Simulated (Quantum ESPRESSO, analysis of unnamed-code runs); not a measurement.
# AlH3 (R-3c), nudged elastic band: V_H hop (2.5 Å) (q = +1) (Quantum ESPRESSO)

How high is the barrier when H changes place in AlH3 (R-3c)? The case: V_H hop (2.5 Å), charge +1, in a cell of 64 host atoms with 1 H taken out.

Calculated with Quantum ESPRESSO 7.5; Quantum ESPRESSO plane-wave DFT, PBEsol, GBRV 1.5 PBEsol potentials; nudged elastic band between two relaxed defect structures at fixed charge in a uniform background.

Report form: the programs' logs are mostly left out.

## 1. The starting structure

The cell holds 63 atoms: 16 Al and 47 H. Cell: a = 9.315 Å, b = 9.315 Å, c = 9.315 Å, α = 55.6°, β = 55.6°, γ = 55.6°. It derives from AlH3 (space group R-3c). Nearest the centre at fractional (0.500, 0.505, 0.745): H45 at 1.24 Å, H30 at 2.10 Å, H42 at 2.11 Å, Al25 at 2.15 Å, H28 at 2.17 Å, Al40 at 2.21 Å, H47 at 2.24 Å, Al57 at 2.28 Å. The cell carries charge +1.

The cell's shortest repeat is 8.7 Å.

## 2. Relaxation of the start point, charge +1

The ends come first: from an unrelaxed start the top is counted from too high an energy, and the barrier comes out too low. Small random displacements break the symmetry of the ideal sites, so that the defect can distort if it gains by it. The charge of +1 is set by the electron count, and a uniform background keeps the cell neutral.

Input file pw.in:

```
&CONTROL
  calculation = 'relax'
  prefix = 'pwscf'
  outdir = './tmp'
  pseudo_dir = './pseudo'
  tprnfor = .true.
  disk_io = 'low'
  nstep = 70
  forc_conv_thr = 0.00078
  etot_conv_thr = 0.0001
/
&SYSTEM
  ibrav = 0
  nat = 63
  ntyp = 2
  ecutwfc = 40
  ecutrho = 324
  nbnd = 51
  occupations = 'fixed'
  tot_charge = 1
  nosym = .true.
/
&ELECTRONS
  conv_thr = 6d-08
  electron_maxstep = 100
  mixing_beta = 0.5
/
&IONS
  ion_dynamics = 'bfgs'
/
ATOMIC_SPECIES
Al    26.9815 al_pbesol_v1.uspp.F.UPF
H      1.0080 h_pbesol_v1.4.uspp.F.UPF
CELL_PARAMETERS angstrom
   4.3441061646    2.5080709156    7.8486203923
  -4.3441061646    2.5080709156    7.8486203923
   0.0000000000   -5.0161416312    7.8486203914
ATOMIC_POSITIONS crystal
Al     0.2530754461    0.2478874099    0.2514782077
Al    -0.0031929982    0.0017031287    0.0028741885
H      0.2027646292    0.3744425711    0.0512006190
H      0.3771490532    0.0475001693    0.1980304935
H      0.4554001652    0.2975373431    0.1226575524
H      0.1243941550    0.4531439801    0.3008899995
H      0.3002986306    0.1235086776    0.4541233701
H      0.0508474909    0.2038706792    0.3721617426
[... 51 atom lines left out ...]
H      0.9492734440    0.7981846131    0.6238190688
H      0.6261052956    0.9526223984    0.7945441063
H      0.7971531317    0.6284338753    0.9520717989
H      0.5449973693    0.7036556945    0.8770579007
K_POINTS gamma
```

Launch:

```console
> OMP_NUM_THREADS=1 mpirun -n 4 pw.x -in pw.in > pw.out
```

The job ended after 88 s (4 MPI ranks of Arm Neoverse V1, shared host; peak memory 0.69 GiB).

The steps of the relaxation:

```
step  energy less that of the first step (eV)
   0                                   0.0000
   1                                  -0.3690
   2                                  -0.6373
   3                                  -0.8552
   4                                  -0.9445
   5                                  -1.0387
   6                                  -1.1255
   7                                  -1.1576
   8                                  -1.1823
   9                                  -1.1980
  10                                  -1.2124
  11                                  -1.2204
  12                                  -1.2253
  13                                  -1.2287
  14                                  -1.2312
  15                                  -1.2334
  16                                  -1.2356
  17                                  -1.2376
  18                                  -1.2389
  19                                  -1.2396
  20                                  -1.2401
  21                                  -1.2404
```

The atoms that moved most (Å):

```csv
atom,dx,dy,dz,length
Al57,0.154,0.259,-0.220,0.373
Al25,-0.287,0.016,0.212,0.357
H29,-0.216,0.082,0.143,0.272
H37,0.007,0.211,-0.129,0.247
H35,0.062,-0.160,-0.004,0.171
H13,-0.052,-0.019,0.102,0.116
H36,0.103,0.002,-0.020,0.105
H30,0.025,0.024,-0.093,0.099
```

Neighbours of H45 at the end:

```
atom  distance (Å)
Al49         1.726
Al40         1.726
 H34         2.395
 H42         2.398
 H63         2.412
 H59         2.420
 H30         2.436
 H44         2.451
 H47         2.452
 H46         2.490
  H5         2.494
```

Numbers from this step:

```
highest filled level                                                                              : 1.472 eV
lowest empty level                                                                                : 3.862 eV
r.m.s. move of the farther half of the atoms                                                      : 0.05489 Å
largest move from the ideal geometry of this structure, a common shift of the far atoms taken out : 0.3472 Å
```

The relaxation gained 1.240 eV and ended with a largest force component of 0.019 eV/Å.

## 3. Relaxation of the end point, charge +1

The end point is relaxed in the same cell and settings, so that the two energies compare. Atoms more than 3.2 Å from the middle of the hop start where the first relaxation left them, the nearer ones on or close to their ideal places, with small random displacements.

Input file pw.in:

```
&CONTROL
  calculation = 'relax'
  prefix = 'pwscf'
  outdir = './tmp'
  pseudo_dir = './pseudo'
  tprnfor = .true.
  disk_io = 'low'
  nstep = 70
  forc_conv_thr = 0.00078
  etot_conv_thr = 0.0001
/
&SYSTEM
  ibrav = 0
  nat = 63
  ntyp = 2
  ecutwfc = 40
  ecutrho = 324
  nbnd = 51
  occupations = 'fixed'
  tot_charge = 1
  nosym = .true.
/
&ELECTRONS
  conv_thr = 6d-08
  electron_maxstep = 100
  mixing_beta = 0.5
/
&IONS
  ion_dynamics = 'bfgs'
/
ATOMIC_SPECIES
Al    26.9815 al_pbesol_v1.uspp.F.UPF
H      1.0080 h_pbesol_v1.4.uspp.F.UPF
CELL_PARAMETERS angstrom
   4.3441061646    2.5080709156    7.8486203923
  -4.3441061646    2.5080709156    7.8486203923
   0.0000000000   -5.0161416312    7.8486203914
ATOMIC_POSITIONS crystal
Al     0.2512036265    0.2484861845    0.2503063298
Al    -0.0068301537    0.0058867031    0.0093190578
[... 2 atom lines left out ...]
H      0.4509223382    0.2979718712    0.1263774285
[... 19 atom lines left out ...]
Al     0.2508953010    0.7506706873    0.7491892935
[... 2 atom lines left out ...]
H      0.4519451112    0.7975242870    0.6247163118
[... 1 atom line left out ...]
H      0.2991891552    0.6258695273    0.9500556295
[... 9 atom lines left out ...]
Al     0.7497828309    0.2501132371    0.7511188256
[... 1 atom line left out ...]
H      0.7013958563    0.3748880308    0.5497679538
[... 2 atom lines left out ...]
H      0.3750033935    0.5599402946    0.6908953597
[... 1 atom line left out ...]
H      0.5480664765    0.2025236991    0.8741362841
[... 1 atom line left out ...]
Al     0.5001341619    0.4997976605   -0.0010225125
[... 4 atom lines left out ...]
H      0.7973540250    0.6252521378    0.4516366738
H      0.5492068260    0.7011950322    0.3757640959
[... 1 atom line left out ...]
Al     0.4990798153    0.4996382009    0.5001556607
[... 5 atom lines left out ...]
H      0.5496600074    0.7010923920    0.8738215150
K_POINTS gamma
```

The job ended after 1.8 min (4 MPI ranks; peak memory 0.51 GiB; 7.3 min of CPU time).

Relaxation path (22 of 27):

```csv
step,energy less that of the first step (eV)
0,0.0000
1,-0.3675
2,-0.6541
4,-1.0334
5,-1.1324
6,-1.2207
7,-1.2666
9,-1.3187
10,-1.3376
11,-1.3486
12,-1.3566
14,-1.3657
15,-1.3689
16,-1.3720
17,-1.3749
19,-1.3778
20,-1.3786
21,-1.3791
22,-1.3795
24,-1.3801
25,-1.3804
26,-1.3806
```

The atoms that moved most (Å):

| atom | dx | dy | dz | length |
| --- | --- | --- | --- | --- |
| Al40 | 0.281 | 0.030 | -0.209 | 0.351 |
| Al49 | -0.156 | -0.232 | 0.205 | 0.347 |
| H37 | -0.007 | -0.208 | 0.198 | 0.287 |
| H20 | -0.006 | -0.213 | 0.192 | 0.287 |
| H43 | 0.206 | -0.060 | -0.119 | 0.245 |
| H29 | 0.206 | -0.054 | -0.117 | 0.243 |
| H35 | -0.094 | 0.134 | -0.030 | 0.167 |
| H22 | -0.095 | 0.121 | -0.041 | 0.159 |

Neighbours of H45 at the end:

```csv
atom,distance (Å)
Al57,1.724
Al25,1.726
H23,2.396
H30,2.400
H13,2.416
H14,2.421
H42,2.434
H28,2.447
H31,2.451
H27,2.492
H55,2.494
```

This step gave:

- highest filled level: 1.472 eV
- lowest empty level: 3.863 eV
- r.m.s. move of the farther half of the atoms: 0.07381 Å
- largest move from the ideal geometry of this structure, a common shift of the far atoms taken out: 0.3473 Å

The relaxation gained 1.381 eV and ended with a largest force component of 0.020 eV/Å. The end lies within 1 meV of the start.

## 4. Nudged elastic band, charge +1

3 movable images are laid between the ends by interpolation. Each image feels the true force across the path and a spring force along it. The highest image is set to climb to the top of the path.

This step: Quantum ESPRESSO plane-wave DFT, PBEsol, GBRV 1.5 PBEsol potentials; nudged elastic band between two relaxed defect structures at fixed charge in a uniform background.

Input file neb.in:

```
BEGIN
BEGIN_PATH_INPUT
&PATH
  restart_mode = 'from_scratch'
  string_method = 'neb'
  nstep_path = 45
  ds = 1.5
  opt_scheme = 'broyden'
  num_of_images = 5
  k_max = 0.3
  k_min = 0.2
  CI_scheme = 'auto'
  path_thr = 0.05
/
END_PATH_INPUT
BEGIN_ENGINE_INPUT
&CONTROL
  prefix = 'pwscf'
  outdir = './tmp'
  pseudo_dir = './pseudo'
  disk_io = 'low'
/
&SYSTEM
  ibrav = 0
  nat = 63
  ntyp = 2
  ecutwfc = 40
  ecutrho = 324
  nbnd = 51
  occupations = 'fixed'
  tot_charge = 1
  nosym = .true.
/
&ELECTRONS
  conv_thr = 6d-08
  electron_maxstep = 100
  mixing_beta = 0.5
/
ATOMIC_SPECIES
Al    26.9815 al_pbesol_v1.uspp.F.UPF
H      1.0080 h_pbesol_v1.4.uspp.F.UPF
CELL_PARAMETERS angstrom
   4.3441061646    2.5080709156    7.8486203923
  -4.3441061646    2.5080709156    7.8486203923
   0.0000000000   -5.0161416312    7.8486203914
BEGIN_POSITIONS
FIRST_IMAGE
ATOMIC_POSITIONS crystal
Al     0.2510220241    0.2489859198    0.2502390169
Al    -0.0071868661    0.0057182092    0.0090961292
H      0.2059979267    0.3735051333    0.0443513596
H      0.3754088742    0.0433473419    0.2063903848
H      0.4566917876    0.2943077864    0.1238496366
H      0.1265419391    0.4529329548    0.2963871066
H      0.2958406833    0.1242077890    0.4560705055
H      0.0452771872    0.2036334186    0.3763233107
Al     0.2472555319    0.2509772967    0.7518502055
Al    -0.0025540241    0.0013147062    0.4995495177
H      0.2058274541    0.3746571967    0.5454102789
H      0.3811360503    0.0474132175    0.7035696385
H      0.4486571806    0.3081897790    0.6282317731
H      0.1210904125    0.4559975902    0.7943132945
H      0.2941729427    0.1258948029    0.9554924264
H      0.0402690560    0.2081693923    0.8799362695
Al     0.2488550513    0.7508098183    0.2478592845
Al     0.0010945724    0.4956211178    0.0004289298
H      0.2035824690    0.8785742678    0.0423932971
H      0.3697277749    0.5460979688    0.2024714884
H      0.4549531145    0.7937390929    0.1250111988
H      0.1300843185    0.9520594319    0.2972039605
H      0.3037406461    0.6207087438    0.4517548154
H      0.0453610761    0.7054056712    0.3745281003
Al     0.2253809340    0.7901522579    0.7597093794
Al     0.0006643571    0.4992994388    0.5005217457
H      0.2035067974    0.8652792760    0.5543163276
H      0.4468339217    0.7979382731    0.6292987499
H      0.1134605659    0.9888085126    0.7896782471
H      0.3018623159    0.6218343899    0.9417121336
H      0.0551900954    0.7002117743    0.8685018612
Al     0.7577993132    0.2408253710    0.2439819991
Al     0.4998160964   -0.0005158702    0.0007435498
H      0.7103619534    0.3700280060    0.0415662367
H      0.8754700331    0.0297016970    0.2201862311
H      0.9591461781    0.2885425806    0.1259899883
H      0.6367050401    0.4601746913    0.2611142750
H      0.7922331767    0.1300648498    0.4530471441
H      0.5472783726    0.2072064938    0.3707639067
Al     0.7496494828    0.2493725370    0.7541515278
Al     0.5018563504    0.0018465905    0.4989419671
H      0.6955537304    0.3811540216    0.5495590235
H      0.8719639039    0.0453110360    0.7064345749
H      0.9540095447    0.2945369301    0.6264747755
H      0.6296611219    0.4554620882    0.7937906519
H      0.7914452889    0.1238533446    0.9613766913
H      0.5447787021    0.2052334989    0.8765947904
Al     0.7531728583    0.7499049779    0.2487752374
Al     0.5034027753    0.4980428926   -0.0011832225
H      0.7053290654    0.8730899090    0.0463614981
H      0.8786347108    0.5431207197    0.2046690167
H      0.9583000252    0.7965903902    0.1201612854
H      0.6206028758    0.9523017421    0.2978454315
H      0.7965438534    0.6250533320    0.4538056182
H      0.5470314557    0.6953364878    0.3847510561
Al     0.7501115007    0.7493798635    0.7503567559
Al     0.5252101259    0.4899860638    0.4597260533
H      0.7054131574    0.8749277771    0.5443076675
H      0.8754863976    0.5448420607    0.7049875936
H      0.9541090193    0.7963845768    0.6240734692
H      0.6243292669    0.9535573479    0.7966164073
H      0.7968565909    0.6235281184    0.9551398864
H      0.5448060411    0.7045167904    0.8750924900
INTERMEDIATE_IMAGE
ATOMIC_POSITIONS crystal
Al     0.2500965615    0.2491249496    0.2505818424
Al    -0.0047232945    0.0039608830    0.0069674692
[... 61 atom lines left out ...]
INTERMEDIATE_IMAGE
ATOMIC_POSITIONS crystal
Al     0.2491710988    0.2492639793    0.2509246680
Al    -0.0022597228    0.0022035568    0.0048388092
[... 61 atom lines left out ...]
INTERMEDIATE_IMAGE
ATOMIC_POSITIONS crystal
Al     0.2482456362    0.2494030091    0.2512674936
Al     0.0002038489    0.0004462306    0.0027101492
[... 61 atom lines left out ...]
LAST_IMAGE
ATOMIC_POSITIONS crystal
Al     0.2473201736    0.2495420389    0.2516103192
Al     0.0026674206   -0.0013110956    0.0005814892
[... 2 atom lines left out ...]
H      0.4531781507    0.3047846236    0.1157044412
[... 19 atom lines left out ...]
Al     0.2509581584    0.7504508224    0.7462084360
[... 2 atom lines left out ...]
H      0.4560685191    0.7942055740    0.6234817271
[... 1 atom line left out ...]
H      0.3044769883    0.6184367574    0.9514688419
[... 9 atom lines left out ...]
Al     0.7748119693    0.2096348070    0.7403828632
[... 1 atom line left out ...]
H      0.6986524203    0.3777393378    0.5586467875
[... 2 atom lines left out ...]
H      0.3713390129    0.5443525838    0.7065104350
[... 1 atom line left out ...]
H      0.5536132897    0.2020093530    0.8707768363
[... 1 atom line left out ...]
Al     0.4750170312    0.5098193598    0.0405702533
[... 4 atom lines left out ...]
H      0.7941227352    0.6265664237    0.4560080981
H      0.5438469058    0.7057668424    0.3764204801
[... 1 atom line left out ...]
Al     0.4970023057    0.5020408325    0.5015805188
[... 5 atom lines left out ...]
H      0.5517561395    0.6912598692    0.8720395176
END_POSITIONS
K_POINTS gamma
END_ENGINE_INPUT
END
```

Launch:

```console
> OMP_NUM_THREADS=1 mpirun -n 4 neb.x -ni 2 -inp neb.in > neb.out
```

Run time: 5.4 min. Hardware: 4 MPI ranks; peak memory 0.87 GiB.

The path, image by image:

```csv
image,path (Å),energy (eV),"H45: x, y, z (Å)"
0,0.000,0.0000,"0.757, -1.260, 14.747"
1,0.921,0.3506,"0.378, -1.353, 14.197"
2,1.670,0.8926,"0.001, -1.255, 13.737"
3,2.416,0.3530,"-0.374, -1.157, 13.278"
4,3.334,-0.0004,"-0.752, -1.247, 12.732"
```

This step gave:

```
barrier forward  : 0.8926 eV
barrier backward : 0.8930 eV
end less start   : -3.78e-4 eV
hop length       : 2.517 Å
```

The band met its tolerance of 0.05 eV/Å after 16 iterations, with image 2 on top (the start counts as 0). H45, which moves farthest between the ends, has 2 Al at 1.73 Å nearest at the start and 4 Al at 2.15 to 2.47 Å and 4 H at 2.23 to 2.41 Å at the top.

## 5. Summary of results

| Property | Result |
| --- | --- |
| barrier forward | 0.89 eV |
| barrier backward | 0.89 eV |
| end less start | 0.00 eV |
| hop length | 2.52 Å |
| band iterations, as the log counts them | 16 |

**Reading.** The top of the band lies 0.89 eV above the start and 0.89 eV above the end, which are alike in energy and neighbours. For hydrogen, zero-point energy and tunnelling change the rate much, so no rate follows from this barrier alone. The order of the top as a saddle was not checked for all atoms, so a bent path could be lower. No image-charge correction is applied; it largely cancels along a path if the charge stays localised alike. Limits: sampling at the zone centre alone can move energies of charged and open-shell states by tenths of an eV or more in cells of this size; periodic copies of the defect are only 8.7 Å apart.

[Logs are printed without paths, hosts, clocks, repeated set-up lines and the standing remarks that a program may print on its own settings, such as how far it seeks lower states.]

[Hosts, paths, dates, database ids (printed as entryN), source tags and the programs' standing remarks are cut or masked in the printed files.]
